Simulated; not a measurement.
# CrTe2: which magnetic order is lowest, part 2 of 2

A self-consistent run ends on one state, which hangs on the start. Several orders of CrTe2 are therefore started and their energies compared.

Plane-wave spin-polarised DFT; first run at PBEsol with U = 3.5 eV on Cr d; each input names its own settings.

So far, largest site moment (μB): step 2 (run 1 (ferro +)) 3.34.

### Step 3. Order 2, typed as antiferro q=(0,1/2,1/2) +−

Level of this step: PBEsol with U = 3.5 eV on Cr d; plane-wave spin-polarised DFT, collinear, default PAW files, self-consistent single point.

Wavevectors q are in fractions of the reciprocal vectors of the first cell as typed.

Now an order with opposed moments, at the same cutoff and smearing.

To compare like with like, the orbital state of the lowest run so far is carried over.

The cell is doubled to 6 atoms to hold this order.

The input, input.yaml:

```yaml
crystal:
  lattice:
    - [3.8632595901, 0.0, 0.0]
    - [-3.8632595902, 6.691361893, 0.0]
    - [-1.9316297951, 3.3456809465, 6.1995532122]
  atoms:
    - { symbol: Cr, position: [0.0, 0.75, 0.5], spin: 3.0 }
    - { symbol: Cr, position: [0.0, 0.25, 0.5], spin: -3.0 }
    - { symbol: Te, position: [0.33333333, 0.20727107, 0.25212453] }
    - { symbol: Te, position: [0.33333333, 0.70727107, 0.25212453] }
    - { symbol: Te, position: [0.66666667, 0.79272893, 0.74787547] }
    - { symbol: Te, position: [0.66666667, 0.29272893, 0.74787547] }
magnetization:
  spin_polarized: true
kpoints:
  mp_grid: { grid: [10, 5, 10] }
hamiltonian:
  xc: pbesol
  hubbard:
    occupation_matrices:
      a0_more:
        matrix:
          - [0.9765, 0.0, 0.0, 0.0, 0.0]
          - [0.0, 0.7771, 0.0, 0.0, 0.132]
          - [0.0, 0.0, 0.7771, 0.132, 0.0]
          - [0.0, 0.0, 0.132, 0.8906, 0.0]
          - [0.0, 0.132, 0.0, 0.0, 0.8906]
      a0_less:
        matrix:
          - [0.0527, 0.0, 0.0, 0.0, 0.0]
          - [0.0, 0.1771, 0.0, 0.0, -0.0874]
          - [0.0, 0.0, 0.1771, -0.0874, 0.0]
          - [0.0, 0.0, -0.0874, 0.1158, 0.0]
          - [0.0, -0.0874, 0.0, 0.0, 0.1158]
    sites:
      - { site: 0, l: d, u_eff: 3.5, starting_ns: [{ spin: up, occupation_matrix: a0_more }, { spin: down, occupation_matrix: a0_less }] }
      - { site: 1, l: d, u_eff: 3.5, starting_ns: [{ spin: up, occupation_matrix: a0_less }, { spin: down, occupation_matrix: a0_more }] }
scf:
  occupations: { method: fermi_dirac, width: 0.1 }
  lower_state_search: "off"
checkpoint:
  write: ground.run
  compress: false
  write_wavefunctions: false
  write_every: 100000
```

The run is started by

```sh
dft run input.yaml --threads 4 --pin off --max-ram 8192MiB --backend cpu --events-out ev --progress --plain --runs-dir out
```

Numbers of over 12 decimals in the logs are rounded to 6 here.

The program printed:

```text
[...]
Crystal: 6 atoms, lattice volume = 160.261 Å³
Basis set: ecut = 420 eV, 3105 PW (Γ)
Bands: 59, of which v1, the nominal top of the filled ones, is band 46 counted from 1 (45 counted from 0)
Symmetry: 4 space group operations
[...]
k-points: 141 of 500
[...]
Starting moments: Σ|m| = 6 μB on 2 of 6 sites
Starting magnetic order: antiferromagnet; a translation exchanges its spin sublattices: spin-degenerate at every k-point
[...]
SCF iter   1: F=—  HF=-34302.041838 eV  |F-HF|=—  |Δ(HF+E_count)|=         —  Δρ=5.08e-2 (↑5.08e-2 ↓5.08e-2)  dr2=1.54e1  dr2_m=8.44e-1  M=0.000 μB ∫|m|=6.553 μB  β_m=1.00  ethr=3.10e-3  ⟨swp⟩=6.0  Hψ=31299  notcnv=0  defer=194
[...]
SCF iter  13: F=-34300.813158 eV  HF=-34300.813158 eV  |F-HF|=1.00e-9  |Δ(HF+E_count)|=   6.81e-8  Δρ=1.21e-6 (↑1.21e-6 ↓1.21e-6)  dr2=1.15e-8  dr2_m=1.11e-10  M=0.000 μB ∫|m|=8.097 μB  ethr=1.09e-10  ⟨swp⟩=2.7  Hψ=15720  notcnv=0
SCF 1 converged in 13 iterations: F = -34300.813158 eV  dr2 = 1.15e-8
[...]
SCF converged after 13 iterations
Magnetization: 0.0000 μB (46.0000 up, 46.0000 down)
Absolute magnetization: 8.1160 μB (∫|ρ↑−ρ↓|, with the PAW one-centre terms)
[...]
Per-site moments (μB) at R_I (Å): [(3.302572, 1.117291), (-3.302572, 1.117291), (0.056825, 1.117291), (-0.056825, 1.117291), (-0.056825, 1.117291), (0.056825, 1.117291)]
Free energy (F): -34300.813158 eV
[...]
Internal energy: -34300.715597 eV  (E = F + TS)
E sigma→0 (E₀):  -34300.764378 eV
Entropy (-TS):   -0.097561 eV (-16.260 meV/atom)
Fermi energy:    9.495173 eV
[...]
--- Specified on-site occupations, and those of the state reported ---
  electrons in the specified blocks: 9.9008 specified, 9.8808 found
  site 0 (l=d) ↑: largest change of an orbital's occupation 0.0327; electrons 4.3119 specified, 4.2896 found; spectral distance 0.0318
  site 1 (l=d) ↓: largest change of an orbital's occupation 0.0327; electrons 4.3119 specified, 4.2896 found; spectral distance 0.0318
[...]
Occupation matrices written to <dir>
```

Elapsed: 40 s, on 4 threads of Intel Xeon at 2.70GHz, shared host; peak memory 2.1 GiB.

Site moment by atom:

| atom | site moment (μB) |
| --- | --- |
| Cr1 | 3.30 |
| Cr2 | -3.30 |
| Te3 | 0.06 |
| Te4 | -0.06 |
| Te5 | -0.06 |
| Te6 | 0.06 |

The run ends antiferromagnetic, with moments up to 3.30 μB, 29.9 meV an atom above the first run in free energy.

### Step 4. Start 3: antiferro q=(0,1/2,0) +−

The density is converged from the given moments; the state reached depends on that start.

The shells start from the occupation matrices of the lowest run so far, in the hope that the orders share one orbital state.

The cell is doubled to 6 atoms to hold this order.

This run holds the same structure in another cell (c 7.305 → 6.200 Å, α 58.1 → 90.0°, β 105.3 → 90.0°).

input.yaml, the sections that differ from step 3:

```yaml
crystal:
  lattice:
    - [3.8632595901, 0.0, 0.0]
    - [-3.8632595902, 6.691361893, 0.0]
    - [0.0, 0.0, 6.1995532122]
  atoms:
    - { symbol: Cr, position: [0.0, 0.0, 0.5], spin: 3.0 }
    - { symbol: Cr, position: [0.0, 0.5, 0.5], spin: -3.0 }
    - { symbol: Te, position: [0.33333333, 0.333333335, 0.25212453] }
    - { symbol: Te, position: [0.33333333, 0.833333335, 0.25212453] }
    - { symbol: Te, position: [0.66666667, 0.166666665, 0.74787547] }
    - { symbol: Te, position: [0.66666667, 0.666666665, 0.74787547] }
kpoints:
  mp_grid: { grid: [10, 5, 6] }
# magnetization, hamiltonian, scf, checkpoint: as in step 3
```

The program printed:

```text
[...]
Crystal: 6 atoms, lattice volume = 160.261 Å³
Basis set: ecut = 420 eV, 3123 PW (Γ)
Bands: 59, of which v1, the nominal top of the filled ones, is band 46 counted from 1 (45 counted from 0)
Symmetry: 4 space group operations
[...]
k-points: 96 of 300
[...]
Starting moments: Σ|m| = 6 μB on 2 of 6 sites
[...]
Free energy (F): -34300.834062 eV
[...]
Internal energy: -34300.734016 eV  (E = F + TS)
E sigma→0 (E₀):  -34300.784039 eV
Entropy (-TS):   -0.100046 eV (-16.674 meV/atom)
Fermi energy:    9.496886 eV
[...]
--- Specified on-site occupations, and those of the state reported ---
  electrons in the specified blocks: 9.9008 specified, 9.8797 found
[...]
Occupation matrices written to <dir>
[key lines of the parts left out:]
SCF converged after 13 iterations
Magnetization: 0.0000 μB (46.0000 up, 46.0000 down)
```

Run time: 24 s. Hardware: 4 threads; peak memory 1.6 GiB; 90 s of CPU time.

Site moment by atom:

| atom | site moment (μB) |
| --- | --- |
| Cr1 | 3.32 |
| Cr2 | -3.32 |
| Te3 | 0.07 |
| Te4 | -0.07 |
| Te5 | -0.07 |
| Te6 | 0.07 |

The run ends antiferromagnetic, with moments up to 3.32 μB, 26.4 meV an atom above the first run in free energy.

### Step 5. Run 4 (antiferro q=(0,0,1/2) +−)

The shells start from the occupation matrices of the lowest run so far, in the hope that the orders share one orbital state.

This order needs a doubled cell of 6 atoms.

This run holds the same structure in another cell (b 7.727 → 3.863 Å, c 6.200 → 12.399 Å).

input.yaml, the sections that differ from step 4:

```yaml
crystal:
  lattice:
    - [3.8632595901, 0.0, 0.0]
    - [-1.9316297951, 3.3456809465, 0.0]
    - [0.0, 0.0, 12.3991064244]
  atoms:
    - { symbol: Cr, position: [0.0, 0.0, 0.25], spin: 3.0 }
    - { symbol: Cr, position: [0.0, 0.0, 0.75], spin: -3.0 }
    - { symbol: Te, position: [0.33333333, 0.66666667, 0.126062265] }
    - { symbol: Te, position: [0.33333333, 0.66666667, 0.626062265] }
    - { symbol: Te, position: [0.66666667, 0.33333333, 0.373937735] }
    - { symbol: Te, position: [0.66666667, 0.33333333, 0.873937735] }
kpoints:
  mp_grid: { grid: [10, 10, 3] }
# magnetization, hamiltonian, scf, checkpoint: as in step 4
```

The program printed:

```text
[...]
Crystal: 6 atoms, lattice volume = 160.261 Å³
Basis set: ecut = 420 eV, 3125 PW (Γ)
Bands: 59, of which v1, the nominal top of the filled ones, is band 46 counted from 1 (45 counted from 0)
Symmetry: 12 space group operations
[...]
k-points: 36 of 300
[...]
Starting moments: Σ|m| = 6 μB on 2 of 6 sites
[...]
Free energy (F): -34301.053930 eV
[...]
Internal energy: -34300.959128 eV  (E = F + TS)
E sigma→0 (E₀):  -34301.006529 eV
Entropy (-TS):   -0.094802 eV (-15.800 meV/atom)
Fermi energy:    9.495377 eV
[...]
--- Specified on-site occupations, and those of the state reported ---
  electrons in the specified blocks: 9.9008 specified, 9.8897 found
[...]
Occupation matrices written to <dir>
[key lines of the parts left out:]
SCF converged after 13 iterations
Magnetization: 0.0000 μB (46.0000 up, 46.0000 down)
```

It took 11 s on 4 threads; peak memory 0.94 GiB.

The run ends antiferromagnetic, with moments up to 3.40 μB, 10.2 meV an atom below the first run in free energy.

### Step 6. Start 5: ferro +

An open shell under U can end in several orbital states, so this order is run again from the occupation matrices of the lowest run so far.

The input, input.yaml:

```yaml
crystal:
  lattice:
    - [3.8632595901, 0.0, 0.0]
    - [-1.9316297951, 3.3456809465, 0.0]
    - [0.0, 0.0, 6.1995532122]
  atoms:
    - { symbol: Cr, position: [0.0, 0.0, 0.5], spin: 3.0 }
    - { symbol: Te, position: [0.33333333, 0.66666667, 0.25212453] }
    - { symbol: Te, position: [0.66666667, 0.33333333, 0.74787547] }
magnetization:
  spin_polarized: true
kpoints:
  mp_grid: { grid: [10, 10, 6] }
hamiltonian:
  xc: pbesol
  hubbard:
    occupation_matrices:
      a0_more:
        matrix:
          - [0.9771, 0.0, 0.0, 0.0, 0.0]
          - [0.0, 0.7879, 0.0, 0.0, 0.1262]
          - [0.0, 0.0, 0.7879, 0.1262, 0.0]
          - [0.0, 0.0, 0.1262, 0.893, 0.0]
          - [0.0, 0.1262, 0.0, 0.0, 0.893]
      a0_less:
        matrix:
          - [0.0492, 0.0, 0.0, 0.0, 0.0]
          - [0.0, 0.1688, 0.0, 0.0, -0.0812]
          - [0.0, 0.0, 0.1688, -0.0812, 0.0]
          - [0.0, 0.0, -0.0812, 0.1095, 0.0]
          - [0.0, -0.0812, 0.0, 0.0, 0.1095]
    sites:
      - { site: 0, l: d, u_eff: 3.5, starting_ns: [{ spin: up, occupation_matrix: a0_more }, { spin: down, occupation_matrix: a0_less }] }
scf:
  occupations: { method: fermi_dirac, width: 0.1 }
  lower_state_search: "off"
checkpoint:
  write: ground.run
  compress: false
  write_wavefunctions: false
  write_every: 100000
```

The program printed:

```text
[...]
Crystal: 3 atoms, lattice volume = 80.131 Å³
Basis set: ecut = 420 eV, 1557 PW (Γ)
Bands: 30, of which v1, the nominal top of the filled ones, is band 23 counted from 1 (22 counted from 0)
Symmetry: 12 space group operations
[...]
k-points: 72 of 600
[...]
Starting moments: Σ|m| = 3 μB on 1 of 3 sites
[...]
Free energy (F): -17150.496259 eV
[...]
Internal energy: -17150.451182 eV  (E = F + TS)
E sigma→0 (E₀):  -17150.473721 eV
Entropy (-TS):   -0.045077 eV (-15.026 meV/atom)
Fermi energy:    9.467581 eV
[...]
--- Specified on-site occupations, and those of the state reported ---
  electrons in the specified blocks: 4.9447 specified, 4.9503 found
[...]
Occupation matrices written to <dir>
[key lines of the parts left out:]
SCF converged after 13 iterations
Magnetization: 2.8348 μB (24.4174 up, 21.5826 down)
```

Wall time 9.3 s (4 threads); peak memory 0.63 GiB; 30 s of CPU time.

The run ends ferromagnetic, with moments up to 3.34 μB.

It ends on the same state as the earlier run of this order.

### Step 7. Order 6, typed as antiferro q=(0,1/2,0) +−

The same order again, its shells started from the orbital state of the lowest run.

input.yaml: that of step 6 with these lines changed.

```diff
@@ -3,3 +3,3 @@
     - [3.8632595901, 0.0, 0.0]
-    - [-1.9316297951, 3.3456809465, 0.0]
+    - [-3.8632595902, 6.691361893, 0.0]
     - [0.0, 0.0, 6.1995532122]
@@ -7,4 +7,7 @@
     - { symbol: Cr, position: [0.0, 0.0, 0.5], spin: 3.0 }
-    - { symbol: Te, position: [0.33333333, 0.66666667, 0.25212453] }
-    - { symbol: Te, position: [0.66666667, 0.33333333, 0.74787547] }
+    - { symbol: Cr, position: [0.0, 0.5, 0.5], spin: -3.0 }
+    - { symbol: Te, position: [0.33333333, 0.333333335, 0.25212453] }
+    - { symbol: Te, position: [0.33333333, 0.833333335, 0.25212453] }
+    - { symbol: Te, position: [0.66666667, 0.166666665, 0.74787547] }
+    - { symbol: Te, position: [0.66666667, 0.666666665, 0.74787547] }
 magnetization:
@@ -12,3 +15,3 @@
 kpoints:
-  mp_grid: { grid: [10, 10, 6] }
+  mp_grid: { grid: [10, 5, 6] }
 hamiltonian:
@@ -33,2 +36,3 @@
       - { site: 0, l: d, u_eff: 3.5, starting_ns: [{ spin: up, occupation_matrix: a0_more }, { spin: down, occupation_matrix: a0_less }] }
+      - { site: 1, l: d, u_eff: 3.5, starting_ns: [{ spin: up, occupation_matrix: a0_less }, { spin: down, occupation_matrix: a0_more }] }
 scf:
```

The program printed:

```text
[...]
Crystal: 6 atoms, lattice volume = 160.261 Å³
Basis set: ecut = 420 eV, 3123 PW (Γ)
Bands: 59, of which v1, the nominal top of the filled ones, is band 46 counted from 1 (45 counted from 0)
Symmetry: 4 space group operations
[...]
k-points: 96 of 300
[...]
Starting moments: Σ|m| = 6 μB on 2 of 6 sites
[...]
Free energy (F): -34300.834062 eV
[...]
Internal energy: -34300.734016 eV  (E = F + TS)
E sigma→0 (E₀):  -34300.784039 eV
Entropy (-TS):   -0.100046 eV (-16.674 meV/atom)
Fermi energy:    9.496883 eV
[...]
--- Specified on-site occupations, and those of the state reported ---
  electrons in the specified blocks: 9.8894 specified, 9.8797 found
[...]
Occupation matrices written to <dir>
[key lines of the parts left out:]
SCF converged after 13 iterations
Magnetization: 0.0000 μB (46.0000 up, 46.0000 down)
```

Elapsed: 26 s, on 4 threads; peak memory 1.6 GiB; 95 s of CPU time.

The run ends antiferromagnetic, with moments up to 3.32 μB, 26.4 meV an atom above the first run in free energy.

It ends on the same state as the earlier run of this order.

### Step 8. Start 7: antiferro q=(0,1/2,1/2) +−

An open shell under U can end in several orbital states, so this order is run again from the occupation matrices of the lowest run so far.

input.yaml, the sections that differ from step 7:

```yaml
crystal:
  lattice:
    - [3.8632595901, 0.0, 0.0]
    - [-3.8632595902, 6.691361893, 0.0]
    - [-1.9316297951, 3.3456809465, 6.1995532122]
  atoms:
    - { symbol: Cr, position: [0.0, 0.75, 0.5], spin: 3.0 }
    - { symbol: Cr, position: [0.0, 0.25, 0.5], spin: -3.0 }
    - { symbol: Te, position: [0.33333333, 0.20727107, 0.25212453] }
    - { symbol: Te, position: [0.33333333, 0.70727107, 0.25212453] }
    - { symbol: Te, position: [0.66666667, 0.79272893, 0.74787547] }
    - { symbol: Te, position: [0.66666667, 0.29272893, 0.74787547] }
kpoints:
  mp_grid: { grid: [10, 5, 10] }
# magnetization, hamiltonian, scf, checkpoint: as in step 7
```

The program printed:

```text
[...]
Crystal: 6 atoms, lattice volume = 160.261 Å³
Basis set: ecut = 420 eV, 3105 PW (Γ)
Bands: 59, of which v1, the nominal top of the filled ones, is band 46 counted from 1 (45 counted from 0)
Symmetry: 4 space group operations
[...]
k-points: 141 of 500
[...]
Starting moments: Σ|m| = 6 μB on 2 of 6 sites
[...]
Free energy (F): -34300.813158 eV
[...]
Internal energy: -34300.715598 eV  (E = F + TS)
E sigma→0 (E₀):  -34300.764378 eV
Entropy (-TS):   -0.097560 eV (-16.260 meV/atom)
Fermi energy:    9.495170 eV
[...]
--- Specified on-site occupations, and those of the state reported ---
  electrons in the specified blocks: 9.8894 specified, 9.8808 found
[...]
Occupation matrices written to <dir>
[key lines of the parts left out:]
SCF converged after 13 iterations
Magnetization: 0.0000 μB (46.0000 up, 46.0000 down)
```

It took 34 s on 4 threads; peak memory 2.1 GiB; 2.1 min of CPU time.

The run ends antiferromagnetic, with moments up to 3.30 μB, 29.9 meV an atom above the first run in free energy.

It ends on the same state as the earlier run of this order.

### Step 9. Ranking

Lowest of the starts tried; no proof of the ground state. Ranking, by row:

| typed order | final state | order kept | energy over the lowest (meV an atom) | energy (meV a magnetic atom) | largest moment (μB) | net moment (μB a cell) | atoms |
| --- | --- | --- | --- | --- | --- | --- | --- |
| antiferro q=(0,0,1/2) +- | antiferromagnetic | yes | 0 | 0 | 3.398 | 0 | 6 |
| ferro + | ferromagnetic | yes | 10.23 | 30.7 | 3.341 | 2.835 | 3 |
| antiferro q=(0,1/2,0) +- | antiferromagnetic | yes | 36.65 | 109.9 | 3.32 | 0 | 6 |
| antiferro q=(0,1/2,1/2) +- | antiferromagnetic | yes | 40.13 | 120.4 | 3.303 | 0 | 6 |

### Step 10. Against a Heisenberg model

Couplings from a run on the lowest state (constrained moments), the nearest shells, then any above a tenth of the largest J:

| pair | distance (Å) | mean J (meV) | range within the shell (meV) |
| --- | --- | --- | --- |
| Cr–Cr | 3.86 | 11.5 | 0 |
| Cr–Cr | 6.20 | 1.20 | 0 |
| Cr–Cr | 6.69 | 1.37 | 0 |
| Cr–Cr | 7.30 | -0.0117 | 0 |
| Cr–Cr | 7.73 | -0.812 | 0 |
| Cr–Cr | 9.12 | -1.09 | 2.0 |
| Cr–Cr | 9.91 | -0.144 | 0 |
| Cr–Cr | 10.22 | -0.364 | 0 |

With E = −Σ J e·e over ordered pairs, summed pair by pair out to 11.59 Å, the orders cost (meV a magnetic atom):

| typed order | self-consistent | from the couplings |
| --- | --- | --- |
| antiferro q=(0,0,1/2) +- | 0.0 | 0.0 |
| ferro + | 30.7 | 25.1 |
| antiferro q=(0,1/2,0) +- | 109.9 | 103.8 |
| antiferro q=(0,1/2,1/2) +- | 120.4 | 113.9 |

### Step 11. What came out

```yaml
lowest_state_found: antiferromagnetic (typed antiferro q=(0,0,1/2) +−)
largest_site_moment_in_that_state: 3.40 μB
net_moment_a_cell_in_that_state: 0 μB
next_state: ferromagnetic, 30.7 meV a magnetic atom higher
```

In words: Of the runs that finished, the antiferromagnetic state from the start «antiferro q=(0,0,1/2) +−» lies lowest, with moments up to 3.40 μB, 31 meV a magnetic atom below the next, a ferromagnetic state. The moments on Cr change by no more than 3 % between the orders, so they keep their size. The couplings rank the orders as the self-consistent runs do; the largest miss is 6.47 meV, on an order at 120 meV.

**Limits.** The k meshes of the cells are not all equivalent, which blurs small differences. Only free energies at a smearing of 0.1 eV are compared; with states at the Fermi level the differences shift at zero width. Only 4 distinct collinear end states were compared; further patterns, canted and longer-period orders are not in the ranking. The cell is a computed entry of a database, at its computed volume; whether it is the phase that this substance takes at low temperature was not checked, so the results belong to this structure alone. The program's own search for lower states was off in the run that this rests on. This state has no gap, for one spin at least. Whether the real crystal is a metal was not checked: correlation or a distortion that this level or cell lacks can open a gap in such compounds, and a U can create order in a metal.

[Logs and program files are shortened in this print: banners, set-up blocks, solver, clock and traceback lines can be left out without a mark of their own.]

[Logs are printed without paths, hosts, clocks, repeated set-up lines and the standing remarks that a program may print on its own settings, such as how far it seeks lower states.]

[Hosts, paths, dates, database ids (printed as entryN), source tags and the programs' standing remarks are cut or masked in the printed files.]

[Where a cell is said to come from a database of computed structures, the database is the Materials Project.]
